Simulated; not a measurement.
## Phonon-limited resistivity of CeFe2 (Fd-3m)

Aim: how strongly do electrons couple to phonons in CeFe2 (Fd-3m), and what resistivity does that give?

Calculated with an electronic-structure code; DFT PBEsol, scalar-relativistic, plane waves, PAW, the trivalent lanthanide norm-conserving with 4f in the core; PAW set nc+soft_1.

**What experiment says.**

“Magnetic and the magnetocaloric properties of Ce1-xRxFe2 and Ce(Fe1-xMx)2 compounds” (2010, arxiv:1005.5650) reports for CeFe2, by low-temperature heat capacity (arc-melted annealed polycrystal): Sommerfeld coefficient γ (electronic heat capacity coefficient from C/T vs T^2) 47 mJ/(mol K²).

### 1. The structure

The structure is cubic, space group Fd-3m (No. 227). Conventional cell: a = 7.320 Å, b = 7.320 Å, c = 7.320 Å, α = 90.00°, β = 90.00°, γ = 90.00°. Nearest to Ce lie 12 Fe at 3.03 Å and 4 Ce at 3.17 Å. Fe has 6 Fe at 2.59 Å and 6 Ce at 3.03 Å nearest. Farther neighbours are not listed.

### 2. Quick single point

One cheap point first: pressure, gap and cost.

Contents of input.yaml:

```yaml
crystal:
  lattice:
    - [0.0, 3.66015, 3.66015]
    - [3.66015, 0.0, 3.66015]
    - [3.66015, 3.66015, 0.0]
  atoms:
    - { symbol: Ce, position: [0.0, 0.0, 0.0] }
    - { symbol: Ce, position: [0.25, 0.25, 0.25] }
    - { symbol: Fe, position: [0.625, 0.625, 0.625], spin: 4.0 }
    - { symbol: Fe, position: [0.125, 0.625, 0.625], spin: 4.0 }
    - { symbol: Fe, position: [0.625, 0.625, 0.125], spin: 4.0 }
    - { symbol: Fe, position: [0.625, 0.125, 0.625], spin: 4.0 }
kpoints:
  mp_grid: { grid: [4, 4, 4] }
hamiltonian:
  xc: pbesol
  pseudopotentials:
    kind: paw
    paw:
      Ce: "pseudopotentials/pbe/nc/lanthanide_3plus/Ce.nc.paw"
      folder: soft_1
    xc_functional: pbe
scf:
  occupations: { method: gaussian, width: 0.1 }
  lower_state_search: "off"
output:
  forces: true
  stress: true
  eigenvalues: true
  populations: true
magnetization:
  spin_polarized: true
```

Launch:

```
$ dft run input.yaml --threads 8 --pin off --max-ram 20480MiB --backend cpu --events-out ev --progress --plain --runs-dir out
```

Numbers of over 12 decimals in the logs are rounded to 6 here.

The program printed:

```text
[the first part of the log is left out]
  E_aug_tail   = -0.001821  (compensation charges beyond the density's cutoff)
  E_ewald      = -9969.376162
  E_core_change = 0.716808  (= ΣΔE_core)
  E_smearing   = -0.029983  (= −TS)
  E_closure    = -0.000000  (closes the sum)
  Σ components = -19735.592038   (vs F -19735.592038, Δ=0.00e0)
--- Forces (eV/Å), atoms counted from 1 ---
  atom   1  Ce     0.00000000    -0.00000000    -0.00000000
  atom   2  Ce     0.00000000    -0.00000000    -0.00000000
  atom   3  Fe    -0.00000000    -0.00000000     0.00000000
  atom   4  Fe     0.00000000    -0.00000000    -0.00000000
  atom   5  Fe    -0.00000000     0.00000000     0.00000000
  atom   6  Fe     0.00000000    -0.00000000    -0.00000000
  max |Σ_I F_I| component: 2.78e-17 eV/Å
--- Stress (GPa, compression-positive) ---
        2.636901       0.000000       0.000000
        0.000000       2.636901      -0.000000
        0.000000      -0.000000       2.636901
  P = ⅓ Tr σ = 2.6369 GPa (26.369 kbar)
--- Band table (eV; the first three rows and the last of 16) ---
  k-point 0 ↑: bands = ["-70.7140", "-70.6781", "-70.6781", "-70.6781", "-37.0746", "-36.9419", "-36.9419", "-36.9419", "-36.8999", "-36.8999", "-36.8075", "-36.8075", "-36.8075", "-36.7911", "-36.7911", "-36.7911", "-17.2053", "-16.5678", "-0.5627", "-0.5627", "-0.5627", "0.5660", "0.5660", "0.5660", "10.3922", "13.0168", "13.0362", "13.0362", "13.0362", "14.0383", "14.0383", "14.4415", "14.4415", "14.4415", "15.419 [...]
  k-point 1 ↑: bands = ["-70.7103", "-70.6819", "-70.6781", "-70.6781", "-37.0517", "-36.9341", "-36.9323", "-36.9323", "-36.8925", "-36.8925", "-36.8227", "-36.8219", "-36.8219", "-36.8075", "-36.7938", "-36.7938", "-17.1397", "-16.6383", "-0.6348", "-0.6348", "-0.5945", "0.5782", "0.6581", "0.6581", "11.0932", "13.0968", "13.0968", "13.1054", "13.4790", "14.0481", "14.1207", "14.1207", "14.2001", "14.2001", "15.161 [...]
  k-point 2 ↑: bands = ["-70.7051", "-70.6871", "-70.6781", "-70.6781", "-37.0261", "-36.9245", "-36.9245", "-36.9005", "-36.8827", "-36.8623", "-36.8623", "-36.8591", "-36.8591", "-36.8075", "-36.7948", "-36.7948", "-17.0479", "-16.7347", "-0.6970", "-0.6970", "-0.6767", "0.6648", "0.7393", "0.7393", "12.0071", "13.2371", "13.2371", "13.2535", "13.4144", "14.1363", "14.1887", "14.1887", "14.5096", "14.5096", "14.511 [...]
  k-point 7 ↓: bands = ["-68.3585", "-68.3585", "-68.3391", "-68.3391", "-34.6754", "-34.6754", "-34.6321", "-34.6321", "-34.5918", "-34.5918", "-34.5896", "-34.5896", "-34.5490", "-34.5490", "-34.5077", "-34.5077", "-17.0372", "-17.0372", "-1.1133", "-1.1133", "-0.1932", "-0.1932", "0.7564", "0.7564", "12.7439", "12.7439", "14.6459", "14.6459", "14.9161", "14.9161", "15.3909", "15.3909", "15.7283", "15.7283", "15.83 [...]
--- Löwdin populations: 6 sites ---
  site symbol       q [e]    m [muB]
     0     Ce     11.4518    -0.5913
     1     Ce     11.4518    -0.5913
     2     Fe     15.6067     2.1255
     3     Fe     15.6067     2.1255
     4     Fe     15.6067     2.1255
     5     Fe     15.6067     2.1255
  spilling = 0.007788 (of n_electrons = 86.000000)
```

Elapsed: 5.3 s, on 8 threads of Arm Neoverse N1, shared host; peak memory 0.71 GiB; 34 s of CPU time.

Numbers from this step:

```yaml
magnetization: 7.182 μB
absolute_magnetization: 9.363 μB
site_moments: -0.2471, -0.2471, 2.055, 2.055, 2.055, 2.055 μB
pressure: 2.637 GPa
volume_per_atom: 16.34 Å³/atom
metallic_on_mesh: yes
gap_on_the_k_mesh: 0 eV
```

The start is at 2.6 GPa on this mesh and has no gap.

### 3. Relaxation

Lattice constant and positions set the bands and the force constants, so the cell is relaxed first.

input.yaml, the sections that differ from step 2:

```yaml
crystal:
  lattice:
    - [0.0, 3.66015, 3.66015]
    - [3.66015, 0.0, 3.66015]
    - [3.66015, 3.66015, 0.0]
  atoms:
    - { symbol: Ce, position: [0.0, 0.0, 0.0], spin: -0.27 }
    - { symbol: Ce, position: [0.25, 0.25, 0.25], spin: -0.27 }
    - { symbol: Fe, position: [0.625, 0.625, 0.625], spin: 2.26 }
    - { symbol: Fe, position: [0.125, 0.625, 0.625], spin: 2.26 }
    - { symbol: Fe, position: [0.625, 0.625, 0.125], spin: 2.26 }
    - { symbol: Fe, position: [0.625, 0.125, 0.625], spin: 2.26 }
kpoints:
  mp_grid: { grid: [6, 6, 6] }
scf:
  occupations: { method: gaussian, width: 0.1 }
relax:
  adjacent_minimum: "off"
  f_tol: 0.005
  max_steps: 80
  cell: { stress_tol: 0.05 }
# hamiltonian, output, magnetization: as in step 2
```

The program printed:

```text
Ce: read from a norm-conserving record beside PAW files; such a site has no one-centre terms, and under a hybrid no exact exchange with its core (scaled_semilocal), whatever hamiltonian.pseudopotentials.frozen_core_exchange says
[...]
Crystal: 6 atoms, lattice volume = 98.068 Å³
Basis set: ecut = 653.07327 eV, 3719 PW (Γ), exchange–correlation on 90×90×90 points (8 copies of the dense FFT grid, shifted against one another)
Bands: 58, of which v1, the nominal top of the filled ones, is band 43 counted from 1 (42 counted from 0)
Symmetry: 48 space group operations
[...]
k-points: 16 of 216
[...]
Starting moments: Σ|m| = 9.58 μB on 6 of 6 sites
[...]
SCF iter   1: F=—  HF=-19741.912971 eV  |F-HF|=—  |Δ(HF+E_count)|=         —  Δρ=9.89e-2 (↑9.89e-2 ↓8.80e-2)  dr2=3.21e1  dr2_m=1.48e-1  M=7.523 μB ∫|m|=8.890 μB  β_m=0.30  ethr=3.10e-3  ⟨swp⟩=5.8  Hψ=5930  notcnv=0
[...]
spin=Collinear: Kerker preconditioning applied to the charge; magnetization (m = ρ↑ − ρ↓) channel mixes plain (no charge-response kernel on spin).
SCF iter   2: F=—  HF=-19733.045609 eV  |F-HF|=—  |Δ(HF+E_count)|=    8.87e0  Δρ=2.79e-2 (↑1.23e-2 ↓2.79e-2)  dr2=1.53e0  dr2_m=1.64e-1  M=7.846 μB ∫|m|=9.361 μB  β_m=0.32  ethr=3.10e-3  ⟨swp⟩=2.8  Hψ=3965  notcnv=0  defer=170
[...]
SCF iter  14: F=-19735.549666 eV  HF=-19735.549666 eV  |F-HF|=3.70e-9  |Δ(HF+E_count)|=   2.78e-9  Δρ=1.09e-6 (↑8.15e-7 ↓1.09e-6)  dr2=3.90e-9  dr2_m=2.95e-11  M=7.402 μB ∫|m|=9.405 μB  ethr=4.90e-11  ⟨swp⟩=7.8  Hψ=6759  notcnv=0
SCF 1 converged in 14 iterations: F = -19735.549666 eV  dr2 = 3.90e-9
[...]
relax step   1: F+E_penalty+E_count = -19735.54966648 eV  Δ(F+E_penalty+E_count) = +0.000e0 eV  max|allowed force component| = 1.388e-17 eV/Å  Δτ_max = 0.0000 Å  P = +2.611 GPa  Ω = 98.068 Å³  (14 SCF iters, dr2 threshold 1.00e-7 eV, accepted)
Crystal: 6 atoms, lattice volume = 100.899 Å³
Basis set: ecut = 653.07327 eV, 3839 PW (Γ), exchange–correlation on 90×90×90 points (8 copies of the dense FFT grid, shifted against one another)
[...]
Starting moments: Σ|m| = 9.58 μB on 6 of 6 sites; this step starts from the density that it was given
[...]
iter 1 solved again at ethr=5.96e-5 eV; its pass at ethr=3.10e-3 eV (dr2=5.13e-2 eV) is discarded
[...]
SCF iter   9: F=-19735.570616 eV  HF=-19735.570616 eV  |F-HF|=2.85e-8  |Δ(HF+E_count)|=   9.88e-8  Δρ=3.22e-6 (↑3.22e-6 ↓1.59e-6)  dr2=3.27e-8  dr2_m=1.09e-9  M=7.686 μB ∫|m|=9.831 μB  ethr=6.00e-10  ⟨swp⟩=2.3  Hψ=5384  notcnv=0
SCF 2 converged in 9 iterations: F = -19735.570616 eV  dr2 = 3.27e-8
[...]
relax step   2: F+E_penalty+E_count = -19735.57061633 eV  Δ(F+E_penalty+E_count) = -2.095e-2 eV  max|allowed force component| = 8.250e-17 eV/Å  Δτ_max = 0.0000 Å  P = -0.246 GPa  Ω = 100.899 Å³  energy of the carried Pulay correction = -1.885e-4 eV  (9 SCF iters, dr2 threshold 6.00e-7 eV, accepted)
Crystal: 6 atoms, lattice volume = 100.649 Å³
[...]
SCF iter   7: F=-19735.570818 eV  HF=-19735.570818 eV  |F-HF|=4.52e-9  |Δ(HF+E_count)|=   6.99e-8  Δρ=2.24e-6 (↑2.24e-6 ↓1.27e-6)  dr2=4.75e-9  dr2_m=9.74e-10  M=7.671 μB ∫|m|=9.802 μB  ethr=1.41e-10  ⟨swp⟩=1.9  Hψ=5724  notcnv=0
SCF 3 converged in 7 iterations: F = -19735.570818 eV  dr2 = 4.75e-9
[...]
relax step   3: F+E_penalty+E_count = -19735.57081813 eV  Δ(F+E_penalty+E_count) = -2.018e-4 eV  max|allowed force component| = 7.941e-17 eV/Å  Δτ_max = 0.0000 Å  P = +0.009 GPa  Ω = 100.649 Å³  energy of the carried Pulay correction = -1.721e-4 eV  (7 SCF iters, dr2 threshold 1.51e-7 eV, accepted)
[...]
SCF iter  10: F=-19735.570982 eV  HF=-19735.570982 eV  |F-HF|=7.28e-12  |Δ(HF+E_count)|=  1.09e-11  Δρ=6.51e-8 (↑3.89e-8 ↓6.51e-8)  dr2=1.35e-11  dr2_m=2.50e-13  M=7.671 μB ∫|m|=9.802 μB  ethr=1.00e-12  ⟨swp⟩=2.0  Hψ=4531  notcnv=0
SCF 4 converged in 10 iterations: F = -19735.570982 eV  dr2 = 1.35e-11
relax step   4: F+E_penalty+E_count = -19735.57098212 eV  Δ(F+E_penalty+E_count) = -1.640e-4 eV  max|allowed force component| = 8.751e-17 eV/Å  Δτ_max = 0.0000 Å  P = +0.009 GPa  Ω = 100.649 Å³  stress off target by 9.05e-3 GPa  SCF on the basis re-selected at this cell (its energy is not comparable with the rows above)  (10 SCF iters)
basis re-selected at this cell: Δ(F+E_penalty+E_count) = -1.640e-4 eV, ΔP = +0.000 GPa vs the last step (what re-selecting the basis moved, of the pressure what is left beyond the Pulay correction that the steps carried, after the strain that the cell walked since its last selection, with what the two solves' SCF thresholds leave and, on support functions, any second-order correction that the steps lacked; it is no m [...]
SCF converged after 10 iterations
Magnetization: 7.6713 μB (46.8356 up, 39.1644 down)
Absolute magnetization: 9.8017 μB (∫|ρ↑−ρ↓|, with the PAW one-centre terms)
[...]
Per-site moments (μB) at R_I (Å): [(-0.247021, 1.262758), (-0.247021, 1.262758), (2.169249, 1.076884), (2.169249, 1.076884), (2.169249, 1.076884), (2.169249, 1.076884)]
Free energy (F): -19735.570982 eV
[...]
Internal energy: -19735.536328 eV  (E = F + TS)
E sigma→0 (E₀):  -19735.553655 eV
Entropy (-TS):   -0.034654 eV (-5.776 meV/atom)
Fermi energy:    16.359905 eV
[...]
--- Stress (GPa, compression-positive) ---
        0.009045      -0.000000       0.000000
        0.000000       0.009045       0.000000
        0.000000       0.000000       0.009045
  P = ⅓ Tr σ = 0.0090 GPa (0.090 kbar)
--- Band table (eV; the first three rows and the last of 32) ---
  k-point 0 ↑: bands = [... 39 lower, 14.9811, 14.9922, 14.9922, 15.0211, 15.0211, 16.2063, 16.2063, 16.2063, ... 11 higher]
  k-point 1 ↑: bands = [... 39 lower, 14.9712, 15.0143, 15.0143, 15.4540, 15.4540, 16.0663, 16.1744, 16.1744, ... 11 higher]
  k-point 2 ↑: bands = [... 39 lower, 14.6471, 14.9516, 15.0153, 15.0153, 15.2525, 15.2525, 16.2062, 16.6604, ... 11 higher]
  k-point 15 ↓: bands = [... 39 lower, 16.1382, 16.4765, 16.4765, 17.0251, 17.0251, 17.4704, 17.4704, 18.0207, ... 11 higher]
--- Relaxed structure (3 steps of the walk, 3 accepted, 1 SCFs on fresh bases) ---
  F+E_penalty+E_count = -19735.57098212 eV   max|allowed force component| = 8.751e-17 eV/Å   (the final SCF, on the basis selected at the relaxed cell)
  cell:  # Å, volume = 100.6490 Å³
    - [0, 3.691984, 3.691984]
    - [3.691984, 0, 3.691984]
    - [3.691984, 3.691984, 0]
  atoms:
    - { symbol: Ce, position: [0, 0, 0] }
    - { symbol: Ce, position: [0.25, 0.25, 0.25] }
    - { symbol: Fe, position: [0.625000, 0.625000, 0.625000] }
    - { symbol: Fe, position: [0.125, 0.625000, 0.625000] }
    - { symbol: Fe, position: [0.625000, 0.625000, 0.125] }
    - { symbol: Fe, position: [0.625000, 0.125, 0.625000] }
--- Löwdin populations: 6 sites ---
  site symbol       q [e]    m [muB]
     0     Ce     11.4633    -0.5819
     1     Ce     11.4633    -0.5819
     2     Fe     15.5962     2.2400
     3     Fe     15.5962     2.2400
     4     Fe     15.5962     2.2400
     5     Fe     15.5962     2.2400
  spilling = 0.008007 (of n_electrons = 86.000000)
```

Elapsed: 30 s, on 8 threads; peak memory 0.95 GiB; 3.5 min of CPU time.

Relaxation path:

| step | energy less that of the first step (eV) | largest force component (eV/Å) | pressure (GPa) | volume (Å³) |
| --- | --- | --- | --- | --- |
| 1 | 0.0000 | 0.0000 | 2.61 | 98.07 |
| 2 | -0.0210 | 0.0000 | -0.25 | 100.90 |
| 3 | -0.0212 | 0.0000 | 0.01 | 100.65 |
| 4* | -0.0213 | 0.0000 | 0.01 | 100.65 |

Relaxation steps marked * repeat the geometry before them on a plane-wave basis chosen anew for their cell, so energy and pressure can jump there.

The run keeps the 48 symmetry operations that it works with, so distortions that break them were not tested.

| conventional cell, symmetrised | before | after | change |
| --- | --- | --- | --- |
| a (Å) | 7.320 | 7.384 | +0.9 % |
| b (Å) | 7.320 | 7.384 | +0.9 % |
| c (Å) | 7.320 | 7.384 | +0.9 % |
| volume (Å³/atom) | 16.34 | 16.77 | +2.6 % |

The relaxed structure:

```cif
data_structure
_symmetry_space_group_name_H-M 'P 1'
_symmetry_Int_Tables_number 1
_cell_length_a 5.2213
_cell_length_b 5.2213
_cell_length_c 5.2213
_cell_angle_alpha 60.000
_cell_angle_beta 60.000
_cell_angle_gamma 60.000
_cell_volume 100.65
loop_
_atom_site_label
_atom_site_type_symbol
_atom_site_fract_x
_atom_site_fract_y
_atom_site_fract_z
_atom_site_occupancy
Ce1 Ce 0.00000 0.00000 0.00000 1
Ce2 Ce 0.25000 0.25000 0.25000 1
Fe3 Fe 0.62500 0.62500 0.62500 1
Fe4 Fe 0.12500 0.62500 0.62500 1
Fe5 Fe 0.62500 0.62500 0.12500 1
Fe6 Fe 0.62500 0.12500 0.62500 1
```

This step gave:

```yaml
magnetization: 7.671 μB
absolute_magnetization: 9.802 μB
site_moments: -0.2470, -0.2470, 2.169, 2.169, 2.169, 2.169 μB
pressure: 0.009045 GPa
volume_per_atom: 16.77 Å³/atom
```

The largest force is now zero by symmetry and the largest stress component 0.0090 GPa, small enough for phonons.

[end of part 1 of 4]

[Logs are printed without paths, hosts, clocks, repeated set-up lines and the standing remarks that a program may print on its own settings, such as how far it seeks lower states.]

[Hosts, paths, dates, database ids (printed as entryN), source tags and the programs' standing remarks are cut or masked in the printed files.]
